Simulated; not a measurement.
**MgB2C2 (Pnnm): the host for defect calculations**

Aim: the runs on the perfect crystal MgB2C2 (Pnnm) that a defect calculation needs first.

Calculated with an electronic-structure code; plane-wave PAW DFT, PBEsol; relaxation of the host's cell and atoms, in the first sound run; inputs show where later runs differ.

## 1. Starting point

It takes space group Pnnm (No. 58, orthorhombic). Conventional cell: a = 4.615 Å, b = 7.179 Å, c = 2.765 Å, α = 90.00°, β = 90.00°, γ = 90.00°. Nearest to Mg lie 6 C at 2.32 to 2.40 Å and 6 B at 2.42 to 2.44 Å. B has 3 C at 1.57 to 1.59 Å and 3 Mg at 2.42 to 2.44 Å nearest. Nearest to C lie 3 B at 1.57 to 1.59 Å and 3 Mg at 2.32 to 2.40 Å. Farther neighbours are not listed.

## 2. Host cell relaxation

Lattice and positions are set free, within the symmetry that the program keeps.

cell/input.yaml

```yaml
crystal:
  lattice:
    - [4.6147737, 0.0, 0.0]
    - [0.0, 7.1788714, 0.0]
    - [0.0, 0.0, 2.7652963]
  atoms:
    - { symbol: Mg, position: [0.5, 0.5, 0.5] }
    - { symbol: Mg, position: [0.0, 0.0, 0.0] }
    - { symbol: B, position: [0.88345094, 0.72962569, 0.5] }
    - { symbol: B, position: [0.11654906, 0.27037431, 0.5] }
    - { symbol: B, position: [0.61654906, 0.22962569, 0.0] }
    - { symbol: B, position: [0.38345094, 0.77037431, 0.0] }
    - { symbol: C, position: [0.785476, 0.22034042, 0.5] }
    - { symbol: C, position: [0.214524, 0.77965958, 0.5] }
    - { symbol: C, position: [0.714524, 0.72034042, 0.0] }
    - { symbol: C, position: [0.285476, 0.27965958, 0.0] }
basis:
  ecutwfc: 420
  xc_grid: 2
hamiltonian:
  xc: pbesol
kpoints:
  mp_grid: { grid: [6, 4, 10] }
scf:
  occupations: { method: fixed }
  max_iter: 100
relax:
  f_tol: 0.005
  max_steps: 60
  cell: {}
output:
  forces: true
  stress: true
checkpoint:
  write: "../cell.run"
  compress: false
  write_wavefunctions: false
  write_every: 100000
```

Launch:

```console
> dft run input.yaml --threads 2 --pin off --max-ram 3768MiB --backend cpu --events-out ev --progress --plain --runs-dir out
```

Numbers of over 12 decimals in the logs are rounded to 6 here.

The program printed:

```text
[... repeated set-up lines and file paths are left out, and long positions are rounded to six places ...]
Engine: dft, aarch64-unknown-linux-gnu
Pseudopotentials: kind: paw
Pseudopotential: Mg, paw, valence charge 10, recommended cutoff 420 eV (normal), Mg.paw
Pseudopotential: B, paw, valence charge 3, recommended cutoff 420 eV (normal), B.paw
Pseudopotential: C, paw, valence charge 4, recommended cutoff 420 eV (normal), C.paw
Functional definition: PBEsol
  exchange = pbesol_x
  correlation = pbesol_c
Crystal: 10 atoms, lattice volume = 91.611 Å³
Basis set: ecut = 420 eV, 1769 PW (Γ), exchange–correlation on 64×96×40 points (8 copies of the dense FFT grid, shifted against one another)
Bands: 34, of which v1, the nominal top of the filled ones, is band 24 counted from 1 (23 counted from 0)
Symmetry: 8 space group operations
Space group: Pnnm (ITA 58), of the structure as read, at distance tolerance 4.5e-5 Å
k-points: 72 of 240
Non-local potential: Mg, projectors of the file, l = 0: 3, l = 1: 2, l = 2: 1
Non-local potential: B, projectors of the file, l = 0: 2, l = 1: 2, l = 2: 1
Non-local potential: C, projectors of the file, l = 0: 2, l = 1: 2, l = 2: 1
PAW form: soft (Blöchl's): semilocal exchange-correlation on the pseudo side does not see the compensation charge
PAW frozen core: Mg, regenerated for the run's functional, and the local potential with it (the file was generated under x = pbe(κ = 0.804, μ = 0.219515), c = pbe(β = 0.066725))
PAW frozen core: B, regenerated for the run's functional, and the local potential with it (the file was generated under x = pbe(κ = 0.804, μ = 0.219515), c = pbe(β = 0.066725))
PAW frozen core: C, regenerated for the run's functional, and the local potential with it (the file was generated under x = pbe(κ = 0.804, μ = 0.219515), c = pbe(β = 0.066725))
PAW one-centre angular grid: Mg, 110 points (default); XC on 64 Gauss nodes
PAW one-centre angular grid: B, 110 points (default); XC on 64 Gauss nodes
PAW one-centre angular grid: C, 110 points (default); XC on 64 Gauss nodes
Initial density: superposition of atomic densities (neutral atoms: chi_scale 0, normalization atom), corrected by the library's trained network
Initial wavefunctions: pseudopotential atomic-orbital guess
Functional: x = pbesol(κ = 0.804, μ = 0.123457), c = pbesol(β = 0.046)
SCF iter   1: F=—  HF=-5422.929860 eV  |F-HF|=—  |Δ(HF+E_count)|=         —  Δρ=5.99e-3  dr2=1.88e-2  ethr=1.77e-3  ⟨swp⟩=5.2  Hψ=9403  notcnv=0  defer=571
preconditioner: auto → Resta (q_TF=auto, 2.450 Å⁻¹)  ε∞=4.2  [insulator: Δε(μ)=1.308 eV  Ē_g=12.264 eV  n_scr=20 (ndim 8)  ℏωp=21.9 eV  f_vac=0.004  ε∞_Penn≈4.2]
SCF iter   2: F=—  HF=-5422.927137 eV  |F-HF|=—  |Δ(HF+E_count)|=   2.72e-3  Δρ=3.35e-3  dr2=6.11e-3  ethr=3.91e-5  ⟨swp⟩=2.0  Hψ=3289  notcnv=0  defer=576
SCF iter   3: F=—  HF=-5422.926421 eV  |F-HF|=—  |Δ(HF+E_count)|=   7.16e-4  Δρ=5.06e-4  dr2=2.00e-4  ethr=1.27e-5  ⟨swp⟩=3.0  Hψ=3831  notcnv=0  defer=432
automatic band count: iteration 3 solves 32 bands in place of 34: the levels show a gap, and the empty bands left out lie too high to hold charge; the band table lists the bands solved (type scf.n_extra_bands for more)
SCF iter   4: F=—  HF=-5422.926386 eV  |F-HF|=—  |Δ(HF+E_count)|=   3.50e-5  Δρ=1.30e-4  dr2=1.10e-5  ethr=4.16e-7  ⟨swp⟩=2.0  Hψ=3236  notcnv=0  defer=406
SCF iter   5: F=—  HF=-5422.926380 eV  |F-HF|=—  |Δ(HF+E_count)|=   6.33e-6  Δρ=3.21e-5  dr2=9.04e-7  ethr=2.28e-8  ⟨swp⟩=2.1  Hψ=3566  notcnv=0  defer=302
SCF iter   6: F=-5422.926380 eV  HF=-5422.926380 eV  |F-HF|=1.74e-8  |Δ(HF+E_count)|=   5.57e-7  Δρ=9.58e-6  dr2=5.52e-8  ethr=2.08e-10  ⟨swp⟩=5.0  Hψ=8280  notcnv=0
SCF 1 converged in 6 iterations: F = -5422.926380 eV  dr2 = 5.52e-8
  greatest PAW one-centre occupation: 1.000 electrons in one spin orbital (limit 2), on the Mg atom at site 1 (counted from 0), in its partial waves of l = 0
relax step   1: F+E_penalty+E_count = -5422.92638016 eV  Δ(F+E_penalty+E_count) = +0.000e0 eV  max|allowed force component| = 6.577e-2 eV/Å  Δτ_max = 0.0000 Å  P = +0.070 GPa  Ω = 91.611 Å³  (6 SCF iters, dr2 threshold 1.00e-7 eV, accepted)
[... the SCF cycles and remarks between the steps are left out from here to the last step ...]
relax step   2: F+E_penalty+E_count = -5422.92676591 eV  Δ(F+E_penalty+E_count) = -3.858e-4 eV  max|allowed force component| = 3.411e-2 eV/Å  Δτ_max = 0.0022 Å  P = +0.027 GPa  Ω = 91.602 Å³  energy of the carried Pulay correction = +1.951e-5 eV  (4 SCF iters, dr2 threshold 2.70e-7 eV, accepted)
relax step   3: F+E_penalty+E_count = -5422.92698712 eV  Δ(F+E_penalty+E_count) = -2.212e-4 eV  max|allowed force component| = 6.542e-3 eV/Å  Δτ_max = 0.0036 Å  P = -0.015 GPa  Ω = 91.595 Å³  energy of the carried Pulay correction = +3.620e-5 eV  (5 SCF iters, dr2 threshold 1.19e-7 eV, accepted)
relax step   4: F+E_penalty+E_count = -5422.92703925 eV  Δ(F+E_penalty+E_count) = -5.213e-5 eV  max|allowed force component| = 2.694e-3 eV/Å  Δτ_max = 0.0009 Å  P = +0.008 GPa  Ω = 91.576 Å³  energy of the carried Pulay correction = +7.733e-5 eV  (4 SCF iters, dr2 threshold 1.09e-8 eV, accepted)
Initial wavefunctions: pseudopotential atomic-orbital guess (no wavefunctions were taken with the density)
iter 1 solved again at ethr=7.63e-8 eV; its pass at ethr=3.10e-3 eV (dr2=3.66e-5 eV) is discarded
SCF iter   1: F=—  HF=-5422.926971 eV  |F-HF|=—  |Δ(HF+E_count)|=         —  Δρ=6.78e-6  dr2=9.20e-9  ethr=7.63e-8  ⟨swp⟩=3.9  Hψ=15743  notcnv=0  defer=576
eigensolver tolerance schedule: the retry pair's looser diagonalisation over-reported the residual by 3976.97 of it (diagonalisation noise at 0.11 of the residual, at the tolerance the schedule requests for it); [...]
SCF iter   2: F=—  HF=-5422.926959 eV  |F-HF|=—  |Δ(HF+E_count)|=   1.12e-5  Δρ=3.40e-6  dr2=2.95e-9  ethr=1.92e-11  ⟨swp⟩=3.0  Hψ=4964  notcnv=0  defer=568
SCF iter   3: F=—  HF=-5422.926959 eV  |F-HF|=—  |Δ(HF+E_count)|=   5.54e-9  Δρ=5.77e-7  dr2=2.46e-10  ethr=6.14e-12  ⟨swp⟩=2.1  Hψ=3073  notcnv=0  defer=568
SCF iter   4: F=-5422.926959 eV  HF=-5422.926959 eV  |F-HF|=1.18e-11  |Δ(HF+E_count)|=  9.00e-11  Δρ=2.01e-7  dr2=3.15e-11  ethr=1.00e-12  ⟨swp⟩=4.0  Hψ=7335  notcnv=0
SCF 5 converged in 4 iterations: F = -5422.926959 eV  dr2 = 3.15e-11
relax step   5: F+E_penalty+E_count = -5422.92695944 eV  Δ(F+E_penalty+E_count) = +7.981e-5 eV  max|allowed force component| = 2.685e-3 eV/Å  Δτ_max = 0.0000 Å  P = +0.007 GPa  Ω = 91.576 Å³  stress off target by 3.08e-2 GPa  SCF on the basis re-selected at this cell (its energy is not comparable with the rows above)  (4 SCF iters)
basis re-selected at this cell: Δ(F+E_penalty+E_count) = +7.981e-5 eV, ΔP = -0.000 GPa vs the last step (what re-selecting the basis moved, of the pressure what is left beyond the Pulay correction that the steps carried, after the strain that the cell walked [...]
SCF converged after 4 iterations
Free energy (F): -5422.926959 eV
Harris-Foulkes:  -5422.926959 eV  (|F-HF|=1.18e-11)
Internal energy: -5422.926959 eV  (E = F + TS)
E sigma→0 (E₀):  -5422.926959 eV
Fermi energy:    8.152479 eV
--- Per-component energies (eV) ---
  E_band       = -608.800657
  E_kinetic    = 713.858047
  E_local      = -3774.252388  (includes V_loc(G=0)·N_el)
  E_nonlocal   = 346.340081
  E_hartree    = 1331.620873
  E_xc         = -379.977149
  E_vxc        = -469.215168  (∫ρ·V_xc dr)
  E_paw        = -1244.394946  (= ΣΔE_a)
  E_vpaw       = -88.772884  (= ΣTr[D̂ρ^β])
  E_aug_tail   = 0.000015  (compensation charges beyond the density's cutoff)
  E_ewald      = -2416.382462
  E_core_change = 0.260970  (= ΣΔE_core)
  E_smearing   = -0.000000  (= −TS)
  E_closure    = 0.000000  (closes the sum)
  Σ components = -5422.926959   (vs F -5422.926959, Δ=0.00e0)
--- Forces (eV/Å), atoms counted from 1 ---
  atom   1  Mg     0.00000000     0.00000000     0.00000000
  atom   2  Mg    -0.00000000    -0.00000000     0.00000000
  atom   3  B      0.00268516     0.00035431     0.00000000
  atom   4  B     -0.00268516    -0.00035431     0.00000000
  atom   5  B     -0.00268516     0.00035431     0.00000000
  atom   6  B      0.00268516    -0.00035431     0.00000000
  atom   7  C      0.00136345    -0.00118797     0.00000000
  atom   8  C     -0.00136345     0.00118797     0.00000000
  atom   9  C     -0.00136345    -0.00118797     0.00000000
  atom  10  C      0.00136345     0.00118797     0.00000000
  max |Σ_I F_I| component: 2.60e-18 eV/Å
--- Stress (GPa, compression-positive) ---
        0.030845       0.000000       0.000000
        0.000000      -0.028507       0.000000
        0.000000       0.000000       0.019709
  P = ⅓ Tr σ = 0.0073 GPa (0.073 kbar)
--- Relaxed structure (4 steps of the walk, 4 accepted, 1 SCFs on fresh bases) ---
  F+E_penalty+E_count = -5422.92695944 eV   max|allowed force component| = 2.685e-3 eV/Å   (the final SCF, on the basis selected at the relaxed cell)
  cell:  # Å, volume = 91.5758 Å³
    - [4.617049, 0.0, 0.0]
    - [0.0, 7.171011, 0.0]
    - [0.0, 0.0, 2.765896]
  atoms:
    - { symbol: Mg, position: [0.5, 0.5, 0.5] }
    - { symbol: Mg, position: [0, 0, 0.0] }
    - { symbol: B, position: [0.884123, 0.729606, 0.5] }
    - { symbol: B, position: [0.115877, 0.270394, 0.5] }
    - { symbol: B, position: [0.615877, 0.229606, 0.0] }
    - { symbol: B, position: [0.384123, 0.770394, 0.0] }
    - { symbol: C, position: [0.784327, 0.220820, 0.5] }
    - { symbol: C, position: [0.215673, 0.779180, 0.5] }
    - { symbol: C, position: [0.715673, 0.720820, 0.0] }
    - { symbol: C, position: [0.284327, 0.279180, 0.0] }
```

Run time: 22 s. Hardware: 2 threads of Arm Neoverse V1, shared host; peak memory 0.46 GiB; 42 s of CPU time.

Relaxation path:

```
step  energy less that of the first step (eV)  largest force component (eV/Å)  pressure (GPa)  volume (Å³)
   1                                   0.0000                          0.0658            0.07        91.61
   2                                  -0.0004                          0.0341            0.03        91.60
   3                                  -0.0006                          0.0065           -0.01        91.59
   4                                  -0.0007                          0.0027            0.01        91.58
  5*                                  -0.0006                          0.0027            0.01        91.58
```

Relaxation steps marked * repeat the geometry before them on a plane-wave basis chosen anew for their cell, so energy and pressure can jump there.

The run keeps the 8 symmetry operations that it works with, so distortions that break them were not tested.

| conventional cell, symmetrised | before | after | change |
| --- | --- | --- | --- |
| a (Å) | 4.615 | 4.617 | +0.0 % |
| b (Å) | 7.179 | 7.171 | -0.1 % |
| c (Å) | 2.765 | 2.766 | +0.0 % |
| volume (Å³/atom) | 9.16 | 9.16 | -0.0 % |

Numbers from this step:

```yaml
pressure: 0.007349 GPa
```

The cell shrank by 0.0 % in volume. First to last step the energy falls by 0.001 eV, across changes of basis; the largest move, 0.006 Å, is that of C7 and 3 other atoms alike.

(Continued in part 2 of 2.)

[Logs are printed without paths, hosts, clocks, repeated set-up lines and the standing remarks that a program may print on its own settings, such as how far it seeks lower states.]

[Hosts, paths, dates, database ids (printed as entryN), source tags and the programs' standing remarks are cut or masked in the printed files.]

[Runs of the host that timed out are not shown.]

[For some hosts the program warned that the k-mesh of the response run may be too coarse for force constants and the static dielectric constant; such warnings are not always shown.]

[The program warned that the k-mesh of a response run behind this text may be too coarse: force constants, and the static dielectric constant and all else formed from them, are not shown converged.]
